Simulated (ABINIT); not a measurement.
## TePb (Fm-3m): G0W0 in ABINIT against the bands in the screening

Wanted: the cheapest bands in the screening that holds the gap of TePb (Fm-3m).

Method: PBE and many-body steps on it, plane waves, in ABINIT 10.8.3.

### 1. The starting structure

It takes space group Fm-3m (No. 225, cubic). The conventional cell has a = 6.462 Å, b = 6.462 Å, c = 6.462 Å, α = 90.00°, β = 90.00°, γ = 90.00°. Nearest to Te lie 6 Pb at 3.23 Å. Nearest to Pb lie 6 Te at 3.23 Å. Farther neighbours and most contacts between anions are not listed.

Coordinates:

```cif
data_structure
_symmetry_space_group_name_H-M 'P 1'
_symmetry_Int_Tables_number 1
_cell_length_a 4.5693
_cell_length_b 4.5693
_cell_length_c 4.5693
_cell_angle_alpha 60.000
_cell_angle_beta 60.000
_cell_angle_gamma 60.000
_cell_volume 67.46
loop_
_atom_site_label
_atom_site_type_symbol
_atom_site_fract_x
_atom_site_fract_y
_atom_site_fract_z
_atom_site_occupancy
Te1 Te 0.50000 0.50000 0.50000 1
Pb2 Pb 0.00000 0.00000 0.00000 1
```

The cell and positions come from the Crystallography Open Database and are kept as given unless a step says otherwise. Spin-orbit coupling is left out unless a step names it.

### 2. Screening, 4×4×4 mesh, 23 bands, screening to 163.3 eV

This step: ABINIT 10.8.3; RPA screening on PBE, plane waves, norm-conserving pseudopotentials.

The RPA dielectric matrix is built and inverted for each q.

Contents of run.abi:

```
acell 3*1.0 Angstrom
rprim 
  -0.000000000000 3.231000000000 3.231000000000
  3.231000000000 0.000000000000 3.231000000000
  3.231000000000 3.231000000000 0.000000000000
ntypat 2
znucl 52 82
natom 2
typat 1 2
xred 
  0.500000000000 0.500000000000 0.500000000000
  0.000000000000 -0.000000000000 -0.000000000000
pp_dirpath "pseudos"
pseudos "Te.upf, Pb.upf"
ecut 34
ngkpt 4 4 4
nshiftk 1
shiftk 0 0 0
kptopt 1
chksymbreak 0
istwfk *1
occopt 1
irdwfk 1
optdriver 3
nband 23
ecuteps 6
inclvkb 2
awtr 1
symchi 1
indata_prefix "in"
outdata_prefix "out"
tmpdata_prefix "tmp"
```

Launch:

```
> OMP_NUM_THREADS=1 mpirun -n 8 abinit run.abi > log
```

What it wrote:

```text
.Version 10.8.3 of ABINIT. v10.8.2 released Aug 2026.

 Symmetries : space group Fm -3 m (#225); Bravais cF (face-center cubic)
[... echo of the input left out ...]
== DATASET  1 ==================================================================
-   mpi_nproc: 8, omp_nthreads: 1 (-1 if OMP is not activated)

--- !DatasetInfo
iteration_state: {dtset: 1, }
dimensions: {natom: 2, nkpt: 8, mband: 23, nsppol: 1, nspinor: 1, nspden: 1, mpw: 4338, }
cutoff_energies: {ecut:  34.0, pawecutdg:  -1.0, }
electrons: {nelect:   3.00000000E+01, charge:   0.00000000E+00, occopt:   1.00000000E+00, tsmear:   1.00000000E-02, }

 SCREENING: Calculation of the susceptibility and dielectric matrices

 Based on a program developped by R.W. Godby, V. Olevano, G. Onida, and L. Reining.
 Incorporated in ABINIT by V. Olevano, G.-M. Rignanese, and M. Torrent.
.Using double precision arithmetic ; gwpc =  8

[... cell and pseudopotentials left out ...]
--------------------------------------------------------------------------------

 ==== K-mesh for the wavefunctions ====
 Number of points in the irreducible wedge :     8
[... list of points left out ...]
 Together with 48 symmetry operations and time-reversal symmetry
 yields    64 points in the full Brillouin Zone.

 ==== Q-mesh for the screening function ====
 Number of points in the irreducible wedge :     8
[... list of points left out ...]
 Together with 48 symmetry operations and time-reversal symmetry
 yields    64 points in the full Brillouin Zone.

 setmesh: FFT mesh size selected  =    36x   36x   36
          total number of points  =        46656

 vcoul_init : cutoff-mode = AUXILIARY_FUNCTION
 q-points for optical limit:   1
     1)      0.000010    0.000020    0.000030

- screening: taking advantage of time-reversal symmetry
- Maximum band index for partially occupied states nbvw = 15
- Remaining bands to be divided among processors   nbcw = 8
- Number of bands treated by each node ~1

 Number of electrons calculated from density =   30.0000; Expected =   30.0000
 average of density, n =  0.065900
 r_s =    1.5358
 omega_plasma =   24.7627 [eV]

 calculating chi0 at frequencies [eV] :
  1    0.000000E+00    0.000000E+00
  2    0.000000E+00    2.476267E+01

--------------------------------------------------------------------------------
  q-point number  1        q = ( 0.000000, 0.000000, 0.000000) [r.l.u.]
--------------------------------------------------------------------------------
[... chi0 elements left out ...]
 For q-point:  0.000010 0.000020 0.000030
  dielectric constant =  38.2302
  dielectric constant without local fields =  41.5154

  Average fulfillment of the sum rule on Im[epsilon] for q-point    1 :     12.24  [%]
[... wings left out ...]
  q-point number  2        q = ( 0.250000, 0.000000, 0.000000) [r.l.u.]
--------------------------------------------------------------------------------
[... chi0 elements left out ...]
  Average fulfillment of the sum rule on Im[epsilon] for q-point    2 :     34.65  [%]

 [... 6 further q-points ...]
```

Elapsed: 9.6 s, on 8 MPI ranks of Arm Neoverse N1, shared host; peak memory 1.6 GiB.

Numbers from this step:

* ε∞ with local fields, on this mesh, along the program's q direction: 38.23
* the same without local fields: 41.52
* plasma frequency: 24.76 eV
* plane waves in the screening matrix: 331

Local fields lower ε∞ by 8 %.

### 3. 23 bands

This step: G0W0 on PBE, plane waves, norm-conserving pseudopotentials.

Edit run.abi of step 2 so:

```diff
@@ -23,8 +23,17 @@
 irdwfk 1
-optdriver 3
-nband 23
+optdriver 4
+nband 124
+gwcalctyp 0
+ecutsigx 34
+symsigma 1
+nkptgw 2
+kptgw 
+  0.5000000000 0.0000000000 0.0000000000
+  0.0000000000 0.0000000000 0.0000000000
+bdgw 
+  13 18
+  13 18
 ecuteps 6
-inclvkb 2
-awtr 1
-symchi 1
+irdscr 1
+ppmodel 1
 indata_prefix "in"
```

What it wrote:

```text
.Version 10.8.3 of ABINIT. v10.8.2 released Aug 2026.

 Symmetries : space group Fm -3 m (#225); Bravais cF (face-center cubic)
[... echo of the input left out ...]
== DATASET  1 ==================================================================
-   mpi_nproc: 8, omp_nthreads: 1 (-1 if OMP is not activated)

--- !DatasetInfo
iteration_state: {dtset: 1, }
dimensions: {natom: 2, nkpt: 8, mband: 124, nsppol: 1, nspinor: 1, nspden: 1, mpw: 4338, }
cutoff_energies: {ecut:  34.0, pawecutdg:  -1.0, }
electrons: {nelect:   3.00000000E+01, charge:   0.00000000E+00, occopt:   1.00000000E+00, tsmear:   1.00000000E-02, }

 SIGMA: Calculation of the GW corrections

 Based on a program developped by R.W. Godby, V. Olevano, G. Onida, and L. Reining.
 Incorporated in ABINIT by V. Olevano, G.-M. Rignanese, and M. Torrent.
.Using double precision arithmetic ; gwpc =  8

[... cell and pseudopotentials left out ...]
--------------------------------------------------------------------------------

 ==== K-mesh for the wavefunctions ====
 Number of points in the irreducible wedge :     8
[... list of points left out ...]
 Together with 48 symmetry operations and time-reversal symmetry
 yields    64 points in the full Brillouin Zone.

 ==== Q-mesh for screening function ====
 Number of points in the irreducible wedge :     8
[... list of points left out ...]
 Together with 48 symmetry operations and time-reversal symmetry
 yields    64 points in the full Brillouin Zone.

 vcoul_init : cutoff-mode = AUXILIARY_FUNCTION
 q-points for optical limit:   1
     1)      0.000010    0.000020    0.000030
 setmesh: FFT mesh size selected  =    45x   45x   45
          total number of points  =        91125

 Number of electrons calculated from density =   30.0000; Expected =   30.0000
 average of density, n =  0.065900
 r_s =    1.5358
 omega_plasma =   24.7627 [eV]

 === KS Band Gaps ===
  >>>> For spin  1
   Minimum direct gap =   0.7358 [eV], located at k-point      :   0.5000  0.0000  0.0000
   Fundamental gap    =   0.7358 [eV], Top of valence bands at :   0.5000  0.0000  0.0000
                                       Bottom of conduction at :   0.5000  0.0000  0.0000
 SIGMA fundamental parameters:
 PLASMON POLE MODEL  1
 number of plane-waves for SigmaX                 4285
 number of plane-waves for SigmaC and W            331
 number of plane-waves for wavefunctions          4285
 number of bands                                   124
 number of independent spin polarizations            1
 number of spinorial components                      1
 number of k-points in IBZ                           8
 number of q-points in IBZ                           8
 number of symmetry operations                      48
 number of k-points in BZ                           64
 number of q-points in BZ                           64
 number of frequencies for dSigma/dE                 9
 frequency step for dSigma/dE [eV]                0.25
 number of omega for Sigma on real axis              0
 max omega for Sigma on real axis  [eV]           0.00
 zcut for avoiding poles [eV]                     0.10

 EPSILON^-1 parameters (SCR file):
 dimension of the eps^-1 matrix on file            331
 dimension of the eps^-1 matrix used               331
 number of plane-waves for wavefunctions          4285
 number of bands                                    23
 number of q-points in IBZ                           8
 number of frequencies                               2
 number of real frequencies                          1
 number of imag frequencies                          1

 matrix elements of self-energy operator (all in [eV])

 Perturbative Calculation

--- !SelfEnergy_ee
iteration_state: {dtset: 1, }
kpoint     : [   0.500,    0.000,    0.000, ]
spin       : 1
KS_gap     :    0.736
QP_gap     :    1.044
Delta_QP_KS:    0.308
data: !SigmaeeData |
     Band     E0 <VxcDFT>   SigX SigC(E0)      Z dSigC/dE  Sig(E)    E-E0       E
       13   3.289 -11.806 -14.356   2.130   0.769  -0.300 -12.129  -0.323   2.966
       14   3.289 -11.806 -14.356   2.130   0.769  -0.300 -12.129  -0.323   2.966
       15   4.179 -12.163 -13.776   1.328   0.784  -0.276 -12.386  -0.224   3.955
       16   4.915  -9.781  -7.151  -2.524   0.796  -0.256  -9.697   0.085   4.999
       17   5.451 -10.045  -7.546  -2.399   0.794  -0.260  -9.966   0.079   5.530
       18   5.451 -10.045  -7.546  -2.399   0.794  -0.260  -9.966   0.079   5.530

--- !SelfEnergy_ee
iteration_state: {dtset: 1, }
kpoint     : [   0.000,    0.000,    0.000, ]
spin       : 1
KS_gap     :    5.441
QP_gap     :    5.842
Delta_QP_KS:    0.401
data: !SigmaeeData |
     Band     E0 <VxcDFT>   SigX SigC(E0)      Z dSigC/dE  Sig(E)    E-E0       E
[...]
16   8.279 -10.803  -7.343  -3.492   0.776  -0.289 -10.827  -0.024   8.255
       17   8.279 -10.803  -7.343  -3.492   0.776  -0.289 -10.827  -0.024   8.255
       18   8.279 -10.803  -7.343  -3.492   0.776  -0.289 -10.827  -0.024   8.255

== END DATASET(S) ==============================================================
================================================================================

 -outvars: echo values of variables after computation  --------
           etotal      0.0000000000E+00
            nband         124
             nkpt           8
          spgroup         225
 [... the other variables as echoed above ...]

 Calculation completed.
```

Wall time 24 s (8 MPI ranks); peak memory 2.2 GiB; 3.2 min of CPU time.

Numbers from this step:

```
G0W0 gap on the points computed              : 1.044 eV
starting gap on the mesh                     : 0.7358 eV
k of the valence top                         : 0.5, 0, 0
k of the conduction bottom                   : 0.5, 0, 0
Z at the valence top                         : 0.784
Z at the conduction bottom                   : 0.796
least direct G0W0 gap on the computed points : 1.044 eV
```

### 4. Screening, 4×4×4 mesh, 40 bands, screening to 163.3 eV

This step: RPA screening on PBE, plane waves, norm-conserving pseudopotentials.

Edit run.abi of step 3 so:

```diff
@@ -23,17 +23,8 @@
 irdwfk 1
-optdriver 4
-nband 124
-gwcalctyp 0
-ecutsigx 34
-symsigma 1
-nkptgw 2
-kptgw 
-  0.5000000000 0.0000000000 0.0000000000
-  0.0000000000 0.0000000000 0.0000000000
-bdgw 
-  13 18
-  13 18
+optdriver 3
+nband 40
 ecuteps 6
-irdscr 1
-ppmodel 1
+inclvkb 2
+awtr 1
+symchi 1
 indata_prefix "in"
```

What it wrote:

```text
.Version 10.8.3 of ABINIT. v10.8.2 released Aug 2026.

 Symmetries : space group Fm -3 m (#225); Bravais cF (face-center cubic)
[... echo of the input left out ...]
== DATASET  1 ==================================================================
-   mpi_nproc: 8, omp_nthreads: 1 (-1 if OMP is not activated)

--- !DatasetInfo
iteration_state: {dtset: 1, }
dimensions: {natom: 2, nkpt: 8, mband: 40, nsppol: 1, nspinor: 1, nspden: 1, mpw: 4338, }
cutoff_energies: {ecut:  34.0, pawecutdg:  -1.0, }
electrons: {nelect:   3.00000000E+01, charge:   0.00000000E+00, occopt:   1.00000000E+00, tsmear:   1.00000000E-02, }

 SCREENING: Calculation of the susceptibility and dielectric matrices

 Based on a program developped by R.W. Godby, V. Olevano, G. Onida, and L. Reining.
 Incorporated in ABINIT by V. Olevano, G.-M. Rignanese, and M. Torrent.
.Using double precision arithmetic ; gwpc =  8

[... cell and pseudopotentials left out ...]
--------------------------------------------------------------------------------

 ==== K-mesh for the wavefunctions ====
 Number of points in the irreducible wedge :     8
[... list of points left out ...]
 Together with 48 symmetry operations and time-reversal symmetry
 yields    64 points in the full Brillouin Zone.

 ==== Q-mesh for the screening function ====
 Number of points in the irreducible wedge :     8
[... list of points left out ...]
 Together with 48 symmetry operations and time-reversal symmetry
 yields    64 points in the full Brillouin Zone.

 setmesh: FFT mesh size selected  =    36x   36x   36
          total number of points  =        46656

 vcoul_init : cutoff-mode = AUXILIARY_FUNCTION
 q-points for optical limit:   1
     1)      0.000010    0.000020    0.000030

- screening: taking advantage of time-reversal symmetry
- Maximum band index for partially occupied states nbvw = 15
- Remaining bands to be divided among processors   nbcw = 25
- Number of bands treated by each node ~3

 Number of electrons calculated from density =   30.0000; Expected =   30.0000
 average of density, n =  0.065900
 r_s =    1.5358
 omega_plasma =   24.7627 [eV]

 calculating chi0 at frequencies [eV] :
  1    0.000000E+00    0.000000E+00
  2    0.000000E+00    2.476267E+01

--------------------------------------------------------------------------------
  q-point number  1        q = ( 0.000000, 0.000000, 0.000000) [r.l.u.]
--------------------------------------------------------------------------------
[... chi0 elements left out ...]
 For q-point:  0.000010 0.000020 0.000030
  dielectric constant =  38.4178
  dielectric constant without local fields =  41.6358

  Average fulfillment of the sum rule on Im[epsilon] for q-point    1 :     34.36  [%]
[... wings left out ...]
  q-point number  2        q = ( 0.250000, 0.000000, 0.000000) [r.l.u.]
--------------------------------------------------------------------------------
[... chi0 elements left out ...]
  Average fulfillment of the sum rule on Im[epsilon] for q-point    2 :     54.52  [%]

 [... 6 further q-points ...]
```

Wall time 24 s (8 MPI ranks); peak memory 1.7 GiB.

This step gave:

```
ε∞ with local fields, on this mesh, along the program's q direction : 38.42
the same without local fields                                       : 41.64
plasma frequency                                                    : 24.76 eV
plane waves in the screening matrix                                 : 331
```

### 5. 40 bands

The self-energy is evaluated for the states that the input lists, and the levels follow from it, in one-shot runs by the linearised quasiparticle equation.

This step: G0W0 on PBE, plane waves, norm-conserving pseudopotentials.

Edit run.abi of step 4 so:

```diff
@@ -23,8 +23,17 @@
 irdwfk 1
-optdriver 3
-nband 40
+optdriver 4
+nband 124
+gwcalctyp 0
+ecutsigx 34
+symsigma 1
+nkptgw 2
+kptgw 
+  0.5000000000 0.0000000000 0.0000000000
+  0.0000000000 0.0000000000 0.0000000000
+bdgw 
+  13 18
+  13 18
 ecuteps 6
-inclvkb 2
-awtr 1
-symchi 1
+irdscr 1
+ppmodel 1
 indata_prefix "in"
```

What it wrote:

```text
.Version 10.8.3 of ABINIT. v10.8.2 released Aug 2026.

 Symmetries : space group Fm -3 m (#225); Bravais cF (face-center cubic)
[... echo of the input left out ...]
== DATASET  1 ==================================================================
-   mpi_nproc: 8, omp_nthreads: 1 (-1 if OMP is not activated)

--- !DatasetInfo
iteration_state: {dtset: 1, }
dimensions: {natom: 2, nkpt: 8, mband: 124, nsppol: 1, nspinor: 1, nspden: 1, mpw: 4338, }
cutoff_energies: {ecut:  34.0, pawecutdg:  -1.0, }
electrons: {nelect:   3.00000000E+01, charge:   0.00000000E+00, occopt:   1.00000000E+00, tsmear:   1.00000000E-02, }

 SIGMA: Calculation of the GW corrections

 Based on a program developped by R.W. Godby, V. Olevano, G. Onida, and L. Reining.
 Incorporated in ABINIT by V. Olevano, G.-M. Rignanese, and M. Torrent.
.Using double precision arithmetic ; gwpc =  8

[... cell and pseudopotentials left out ...]
--------------------------------------------------------------------------------

 ==== K-mesh for the wavefunctions ====
 Number of points in the irreducible wedge :     8
[... list of points left out ...]
 Together with 48 symmetry operations and time-reversal symmetry
 yields    64 points in the full Brillouin Zone.

 ==== Q-mesh for screening function ====
 Number of points in the irreducible wedge :     8
[... list of points left out ...]
 Together with 48 symmetry operations and time-reversal symmetry
 yields    64 points in the full Brillouin Zone.

 vcoul_init : cutoff-mode = AUXILIARY_FUNCTION
 q-points for optical limit:   1
     1)      0.000010    0.000020    0.000030
 setmesh: FFT mesh size selected  =    45x   45x   45
          total number of points  =        91125

 Number of electrons calculated from density =   30.0000; Expected =   30.0000
[...]
number of omega for Sigma on real axis              0
 max omega for Sigma on real axis  [eV]           0.00
 zcut for avoiding poles [eV]                     0.10

 EPSILON^-1 parameters (SCR file):
 dimension of the eps^-1 matrix on file            331
 dimension of the eps^-1 matrix used               331
 number of plane-waves for wavefunctions          4285
 number of bands                                    40
 number of q-points in IBZ                           8
 number of frequencies                               2
 number of real frequencies                          1
 number of imag frequencies                          1

 matrix elements of self-energy operator (all in [eV])

 Perturbative Calculation

--- !SelfEnergy_ee
iteration_state: {dtset: 1, }
kpoint     : [   0.500,    0.000,    0.000, ]
spin       : 1
KS_gap     :    0.736
QP_gap     :    1.028
Delta_QP_KS:    0.293
data: !SigmaeeData |
     Band     E0 <VxcDFT>   SigX SigC(E0)      Z dSigC/dE  Sig(E)    E-E0       E
       13   3.289 -11.806 -14.356   1.877   0.780  -0.283 -12.331  -0.524   2.765
       14   3.289 -11.806 -14.356   1.877   0.780  -0.283 -12.331  -0.524   2.765
       15   4.179 -12.163 -13.776   1.052   0.789  -0.268 -12.606  -0.443   3.736
[...]
--- !SelfEnergy_ee
iteration_state: {dtset: 1, }
kpoint     : [   0.000,    0.000,    0.000, ]
spin       : 1
KS_gap     :    5.441
QP_gap     :    5.844
Delta_QP_KS:    0.404
data: !SigmaeeData |
     Band     E0 <VxcDFT>   SigX SigC(E0)      Z dSigC/dE  Sig(E)    E-E0       E
[...]
17   8.279 -10.803  -7.343  -3.752   0.777  -0.287 -11.030  -0.227   8.053
       18   8.279 -10.803  -7.343  -3.752   0.777  -0.287 -11.030  -0.227   8.053

== END DATASET(S) ==============================================================
================================================================================

 -outvars: echo values of variables after computation  --------
           etotal      0.0000000000E+00
            nband         124
             nkpt           8
          spgroup         225
 [... the other variables as echoed above ...]

 Calculation completed.
```

Elapsed: 25 s, on 8 MPI ranks; peak memory 2.2 GiB.

This step gave:

```yaml
g0w0_gap_on_the_points_computed: 1.028 eV
starting_gap_on_the_mesh: 0.7358 eV
k_of_the_valence_top: 0.5, 0, 0
k_of_the_conduction_bottom: 0.5, 0, 0
z_at_the_valence_top: 0.789
z_at_the_conduction_bottom: 0.799
least_direct_g0w0_gap_on_the_computed_points: 1.028 eV
```

The gap on the mesh goes from 0.74 eV to 1.03 eV, a correction of +0.29 eV.

[end of part 1 of 2]

[Paths, hosts, dates, memory and timing lines, banners, echoed tables and standing remarks are left out of the program output.]

[Logs are printed without paths, hosts, clocks, repeated set-up lines and the standing remarks that a program may print on its own settings, such as how far it seeks lower states.]

[Runs of the session that timed out or met a known fault of the program may be left out.]

[Hosts, paths, dates, database ids (printed as entryN), source tags and the programs' standing remarks are cut or masked in the printed files.]

[G0W0 gaps are taken among the corrected bands and points alone; a level outside them can change the order at an edge.]

[Where the unnamed code stands beside ABINIT at settings called matched, ABINIT's density can come from a denser mesh and the files from another edition; pairs whose starting gaps differed by over 0.03 eV were left out, so agreement reads better than it is.]
